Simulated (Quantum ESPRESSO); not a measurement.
**Grüneisen parameters and expansion of LiF (Fm-3m)**

Aim: how the vibrations of LiF shift with volume, and the expansion that follows.

What experiment has found for this phase:
- volume expansion coefficient 99.6 1e-6/K and heat capacity C_P per formula unit 42 J/mol/K near room temperature (given in “High-Throughput Prediction of Finite-Temperature Properties using the Quasi-Harmonic Approximation”, 2016, arXiv:1603.06924)
- volume expansion coefficient 106.5 1e-6/K near room temperature (given in “Descriptors for thermal expansion in solids”, 2017, arXiv:1701.03966)

Method: DFT LDA, scalar-relativistic, plane waves, GBRV ultrasoft pseudopotentials, in Quantum ESPRESSO 7.5.

## Step 1: Starting point

The structure is cubic, space group Fm-3m (No. 225). Conventional cell: a = 4.028 Å, b = 4.028 Å, c = 4.028 Å, α = 90.00°, β = 90.00°, γ = 90.00°. Nearest to Li lie 6 F at 2.01 Å. Nearest to F lie 6 Li at 2.01 Å. Farther neighbours and most contacts between anions are not listed.

## Step 2: Probe on a coarse mesh

A cheap single point shows whether the cell is a metal or an insulator and how far it is from rest; that sets the k-mesh and the occupations of what follows.

File probe.in:

```
&CONTROL
  calculation = 'scf'
  prefix      = 'x'
  outdir      = './tmp'
  pseudo_dir  = './pseudo'
  tprnfor     = .true.
  tstress     = .true.
  verbosity   = 'high'
/
&SYSTEM
  ibrav       = 0
  nat         = 2
  ntyp        = 2
  ecutwfc     = 45.0
  ecutrho     = 270.0
  occupations = 'smearing'
  smearing    = 'gaussian'
  degauss     = 0.01
/
&ELECTRONS
  conv_thr         = 1.0d-07
  mixing_beta      = 0.7
  electron_maxstep = 100
/
ATOMIC_SPECIES
 Li      6.9400  Li.upf
 F      18.9984  F.upf
CELL_PARAMETERS angstrom
     0.000000000    2.014000000    2.014000000
     2.014000000    0.000000000    2.014000000
     2.014000000    2.014000000    0.000000000
ATOMIC_POSITIONS crystal
 Li     0.000000000   0.000000000   0.000000000
 F      0.500000000   0.500000000   0.500000000
K_POINTS automatic
 8 8 8 0 0 0
```

Launch:

```bash
$ OMP_NUM_THREADS=1 mpirun -n 8 pw.x -nk 8 -in probe.in > probe.out
```

Log:

```text
Program PWSCF v.7.5

     This program is part of the open-source Quantum ESPRESSO suite
     for quantum simulation of materials; please cite
         "P. Giannozzi et al., J. Phys.:Condens. Matter 21 395502 (2009);
         "P. Giannozzi et al., J. Phys.:Condens. Matter 29 465901 (2017);
         "P. Giannozzi et al., J. Chem. Phys. 152 154105 (2020);
     in publications or presentations arising from this work. More details at

     Message from routine setup:
     using ibrav=0 with symmetry is DISCOURAGED, use correct ibrav instead

     G-vector sticks info
     --------------------
     sticks:   dense  smooth     PW     G-vecs:    dense   smooth      PW
     Sum         547     361    121                 8363     4573     893

     Using Slab Decomposition

     bravais-lattice index     =            0
     lattice parameter (alat)  =       5.3824  a.u.
     unit-cell volume          =     110.2567 (a.u.)^3
     number of atoms/cell      =            2
     number of atomic types    =            2
     number of electrons       =        10.00
     number of Kohn-Sham states=            9
     kinetic-energy cutoff     =      45.0000  Ry
     charge density cutoff     =     270.0000  Ry
     scf convergence threshold =      1.0E-07
     mixing beta               =       0.7000
     number of iterations used =            8  plain     mixing
     Exchange-correlation=  SLA  PZ   NOGX NOGC
                           (   1   1   0   0   0   0   0)

     celldm(1)=   5.382367  celldm(2)=   0.000000  celldm(3)=   0.000000
     celldm(4)=   0.000000  celldm(5)=   0.000000  celldm(6)=   0.000000

     crystal axes: (cart. coord. in units of alat)
               a(1) = (   0.000000   0.707107   0.707107 )
               a(2) = (   0.707107   0.000000   0.707107 )
               a(3) = (   0.707107   0.707107   0.000000 )

     reciprocal axes: (cart. coord. in units 2 pi/alat)
               b(1) = ( -0.707107  0.707107  0.707107 )
               b(2) = (  0.707107 -0.707107  0.707107 )
               b(3) = (  0.707107  0.707107 -0.707107 )

     PseudoPot. # 1 for Li read from file:
     ./pseudo/Li.upf
     Pseudo is Ultrasoft, Zval =  3.0
     Using radial grid of  751 points,  5 beta functions with:
                l(1) =   0
                l(2) =   0
                l(3) =   0
                l(4) =   1
                l(5) =   1
     Q(r) pseudized with 10 coefficients,  rinner =    1.150   1.150   1.150

     PseudoPot. # 2 for F  read from file:
     ./pseudo/F.upf
     Pseudo is Ultrasoft, Zval =  7.0
     Using radial grid of  799 points,  4 beta functions with:
                l(1) =   0
                l(2) =   0
                l(3) =   1
                l(4) =   1
     Q(r) pseudized with  8 coefficients,  rinner =    0.950   0.950   0.950

     atomic species   valence    mass     pseudopotential
     Li                3.00     6.94000     Li( 1.00)
     F                 7.00    18.99840     F ( 1.00)

     48 Sym. Ops., with inversion, found

                                    s                        frac. trans.

      isym =  1     identity

 cryst.   s( 1) = (     1          0          0      )
                  (     0          1          0      )
                  (     0          0          1      )

 cart.    s( 1) = (  1.0000000 -0.0000000  0.0000000 )
                  ( -0.0000000  1.0000000  0.0000000 )
                  ( -0.0000000  0.0000000  1.0000000 )

      isym =  2     180 deg rotation - cart. axis [0,0,1]

 cryst.   s( 2) = (     0          1         -1      )
                  (     1          0         -1      )
                  (     0          0         -1      )

 cart.    s( 2) = ( -1.0000000  0.0000000  0.0000000 )
                  (  0.0000000 -1.0000000  0.0000000 )
                  (  0.0000000 -0.0000000  1.0000000 )

      isym =  3     180 deg rotation - cart. axis [0,1,0]

 cryst.   s( 3) = (     0         -1          1      )
                  (     0         -1          0      )
                  (     1         -1          0      )

 cart.    s( 3) = ( -1.0000000 -0.0000000 -0.0000000 )
                  (  0.0000000  1.0000000 -0.0000000 )
                  (  0.0000000  0.0000000 -1.0000000 )

      isym =  4     180 deg rotation - cart. axis [1,0,0]

 cryst.   s( 4) = (    -1          0          0      )
                  (    -1          0          1      )
                  (    -1          1          0      )

 cart.    s( 4) = (  1.0000000  0.0000000 -0.0000000 )
                  ( -0.0000000 -1.0000000 -0.0000000 )
                  ( -0.0000000 -0.0000000 -1.0000000 )

      isym =  5     180 deg rotation - cart. axis [1,1,0]

 cryst.   s( 5) = (    -1          0          1      )
[...]
cart.    s( 5) = ( -0.0000000  1.0000000 -0.0000000 )
[...]
isym =  6     180 deg rotation - cart. axis [1,-1,0]

 cryst.   s( 6) = (     0         -1          0      )
[...]
cart.    s( 6) = (  0.0000000 -1.0000000 -0.0000000 )
[...]
isym =  7      90 deg rotation - cart. axis [0,0,-1]

 cryst.   s( 7) = (     0          1          0      )
[...]
cart.    s( 7) = (  0.0000000  1.0000000  0.0000000 )
[...]
isym =  8      90 deg rotation - cart. axis [0,0,1]

 cryst.   s( 8) = (     1          0         -1      )
[...]
cart.    s( 8) = ( -0.0000000 -1.0000000  0.0000000 )
[...]
isym =  9     180 deg rotation - cart. axis [1,0,1]

 cryst.   s( 9) = (    -1          1          0      )
[...]
cart.    s( 9) = (  0.0000000  0.0000000  1.0000000 )
[...]
isym = 10     180 deg rotation - cart. axis [-1,0,1]

 cryst.   s(10) = (     0          0         -1      )
[...]
cart.    s(10) = ( -0.0000000  0.0000000 -1.0000000 )
[...]
isym = 11      90 deg rotation - cart. axis [0,1,0]

 cryst.   s(11) = (     0          0          1      )
[...]
cart.    s(11) = ( -0.0000000 -0.0000000  1.0000000 )
[...]
isym = 12      90 deg rotation - cart. axis [0,-1,0]

 cryst.   s(12) = (     1         -1          0      )
[...]
cart.    s(12) = (  0.0000000 -0.0000000 -1.0000000 )
[...]
isym = 13     180 deg rotation - cart. axis [0,1,1]

 cryst.   s(13) = (     1          0          0      )
[...]
cart.    s(13) = ( -1.0000000  0.0000000 -0.0000000 )
[...]
19.7289

     occupation numbers
     1.0000   1.0000   1.0000   1.0000   1.0000   0.0000   0.0000   0.0000
     0.0000

          k =-0.2652-0.4419 0.4419 (   567 PWs)   bands (ev):

[...]
occupation numbers
[...]
k =-0.1768-0.3536 0.3536 (   567 PWs)   bands (ev):

[...]
occupation numbers
[...]
k =-0.0884-0.2652 0.2652 (   559 PWs)   bands (ev):

[...]
occupation numbers
[...]
k = 0.0000-0.1768 0.1768 (   559 PWs)   bands (ev):

[...]
occupation numbers
[...]
k = 0.3536 0.0000 0.0000 (   560 PWs)   bands (ev):

[...]
occupation numbers
[...]
k = 0.4419 0.0884-0.0884 (   562 PWs)   bands (ev):

[...]
occupation numbers
[...]
k =-0.1768-0.5303 0.5303 (   558 PWs)   bands (ev):

[...]
occupation numbers
[...]
k =-0.0884-0.4419 0.4419 (   562 PWs)   bands (ev):

[...]
occupation numbers
[...]
k = 0.0000-0.3536 0.3536 (   554 PWs)   bands (ev):

[...]
k = 0.5303-0.0000 0.0000 (   568 PWs)   bands (ev):

[...]
k =-0.0884-0.6187 0.6187 (   564 PWs)   bands (ev):

[...]
k = 0.0000-0.5303 0.5303 (   548 PWs)   bands (ev):

[...]
k =-0.7071 0.0000 0.0000 (   588 PWs)   bands (ev):

[...]
k = 0.3536 0.1768 0.0000 (   561 PWs)   bands (ev):

[...]
occupation numbers
[...]
k =-0.2652-0.4419 0.6187 (   560 PWs)   bands (ev):

[...]
occupation numbers
[...]
k =-0.1768-0.3536 0.5303 (   560 PWs)   bands (ev):

[...]
occupation numbers
[...]
k =-0.1768-0.5303 0.7071 (   567 PWs)   bands (ev):

[...]
occupation numbers
[...]
k =-0.0884-0.4419 0.6187 (   558 PWs)   bands (ev):

   -39.1538 -18.4600  -1.9809  -1.2202  -0.2858  14.1858  15.3600  18.2327
    19.4681

     occupation numbers
     1.0000   1.0000   1.0000   1.0000   1.0000   0.0000   0.0000   0.0000
     0.0000

          k = 0.0000-0.3536 0.5303 (   561 PWs)   bands (ev):

   -39.1565 -18.5001  -1.6104  -1.4738  -0.1426  13.6662  15.2592  18.6961
    19.3538

     occupation numbers
     1.0000   1.0000   1.0000   1.0000   1.0000   0.0000   0.0000   0.0000
     0.0000

          k =-0.7071 0.1768-0.0000 (   564 PWs)   bands (ev):

   -39.1515 -18.4105  -2.3850  -0.9200  -0.4625  14.9047  15.7516  17.5436
    19.7704

     occupation numbers
     1.0000   1.0000   1.0000   1.0000   1.0000   0.0000   0.0000   0.0000
     0.0000

          k =-0.7071 0.3536 0.0000 (   560 PWs)   bands (ev):

   -39.1508 -18.4257  -1.6926  -1.6926  -0.3519  15.1045  15.1045  17.4648
    19.3776

     occupation numbers
     1.0000   1.0000   1.0000   1.0000   1.0000   0.0000   0.0000   0.0000
     0.0000

     the Fermi energy is     4.6911 ev

!    total energy              =     -63.13801498 Ry
     estimated scf accuracy    <       0.00000002 Ry
     smearing contrib. (-TS)   =      -0.00000000 Ry
     internal energy E=F+TS    =     -63.13801498 Ry

     The total energy is F=E-TS. E is the sum of the following terms:
     one-electron contribution =     -26.95335034 Ry
     hartree contribution      =      17.26830487 Ry
     xc contribution           =     -12.50469284 Ry
     ewald contribution        =     -40.94827666 Ry

     convergence has been achieved in   6 iterations

     Forces acting on atoms (cartesian axes, Ry/au):

     atom    1 type  1   force =     0.00000000    0.00000000   -0.00000000
     atom    2 type  2   force =    -0.00000000   -0.00000000    0.00000000
     The non-local contrib.  to forces
     atom    1 type  1   force =     0.00000000    0.00000000    0.00000000
     atom    2 type  2   force =    -0.00000000   -0.00000000    0.00000000
     The ionic contribution  to forces
     atom    1 type  1   force =     0.00000000    0.00000000    0.00000000
     atom    2 type  2   force =     0.00000000    0.00000000    0.00000000
     The local contribution  to forces
     atom    1 type  1   force =    -0.00000000   -0.00000000   -0.00000000
     atom    2 type  2   force =    -0.00000000   -0.00000000   -0.00000000
     The core correction contribution to forces
     atom    1 type  1   force =     0.00000000    0.00000000    0.00000000
     atom    2 type  2   force =     0.00000000    0.00000000    0.00000000
     The Hubbard contrib.    to forces
     atom    1 type  1   force =     0.00000000    0.00000000    0.00000000
     atom    2 type  2   force =     0.00000000    0.00000000    0.00000000
     The SCF correction term to forces
     atom    1 type  1   force =    -0.00000000    0.00000000   -0.00000000
     atom    2 type  2   force =    -0.00000000   -0.00000000    0.00000000

     Total force =     0.000000     Total SCF correction =     0.000000

     Computing stress (Cartesian axis) and pressure

          total   stress  (Ry/bohr**3)                   (kbar)     P=      -62.27
  -0.00042332  -0.00000000  -0.00000000          -62.27       -0.00       -0.00
  -0.00000000  -0.00042332  -0.00000000           -0.00      -62.27       -0.00
  -0.00000000  -0.00000000  -0.00042332           -0.00       -0.00      -62.27

     kinetic stress (kbar)  18773.90      0.00     -0.00
                                0.00  18773.90      0.00
                               -0.00     -0.00  18773.90

     local   stress (kbar)  -3190.69      0.00      0.00
                                0.00  -3190.69      0.00
                                0.00      0.00  -3190.69

     nonloc. stress (kbar)     96.61      0.00     -0.00
                                0.00     96.61      0.00
                                0.00      0.00     96.61

     hartree stress (kbar)   7679.82      0.00      0.00
                                0.00   7679.82      0.00
                                0.00      0.00   7679.82

     exc-cor stress (kbar)  -5210.78      0.00      0.00
                                0.00  -5210.78      0.00
                                0.00      0.00  -5210.78

     corecor stress (kbar)      0.00      0.00      0.00
                                0.00      0.00      0.00
                                0.00      0.00      0.00

     ewald   stress (kbar) -18211.14     -0.00      0.00
                               -0.00 -18211.14      0.00
                                0.00      0.00 -18211.14

     hubbard stress (kbar)      0.00      0.00      0.00
                                0.00      0.00      0.00
                                0.00      0.00      0.00

     DFT-D   stress (kbar)      0.00      0.00      0.00
[...]
XDM     stress (kbar)      0.00      0.00      0.00
[...]
dft-nl  stress (kbar)      0.00      0.00      0.00
                                0.00      0.00      0.00
                                0.00      0.00      0.00

     TS-vdW  stress (kbar)      0.00      0.00      0.00
                                0.00      0.00      0.00
                                0.00      0.00      0.00

     MDB     stress (kbar)      0.00      0.00      0.00
                                0.00      0.00      0.00
                                0.00      0.00      0.00

     3D-RISM stress (kbar)      0.00      0.00      0.00
                                0.00      0.00      0.00
                                0.00      0.00      0.00

     Writing all to output data dir ./tmp/x.save/ :
     XML data file, charge density, pseudopotentials, collected wavefunctions

   JOB DONE.
```

Wall time 1.1 s (8 MPI ranks of Arm Neoverse V1, shared host).

Numbers from this step:

| Quantity | Value |
| --- | --- |
| volume per atom | 8.169 Å³ |
| pressure | -6.227 GPa |
| gap on the k-mesh | 8.813 eV |

The start is under -6.2 GPa at this level and looks like an insulator or semiconductor on this mesh.

(Part 1 of 8 ends here.)

[Logs are printed without paths, hosts, clocks, repeated set-up lines and the standing remarks that a program may print on its own settings, such as how far it seeks lower states.]

[Hosts, paths, dates, database ids (printed as entryN), source tags and the programs' standing remarks are cut or masked in the printed files.]

[A step with changed settings may run another functional than the one named; its input shows which.]

[Of the runs on displaced cells, only some may be shown.]
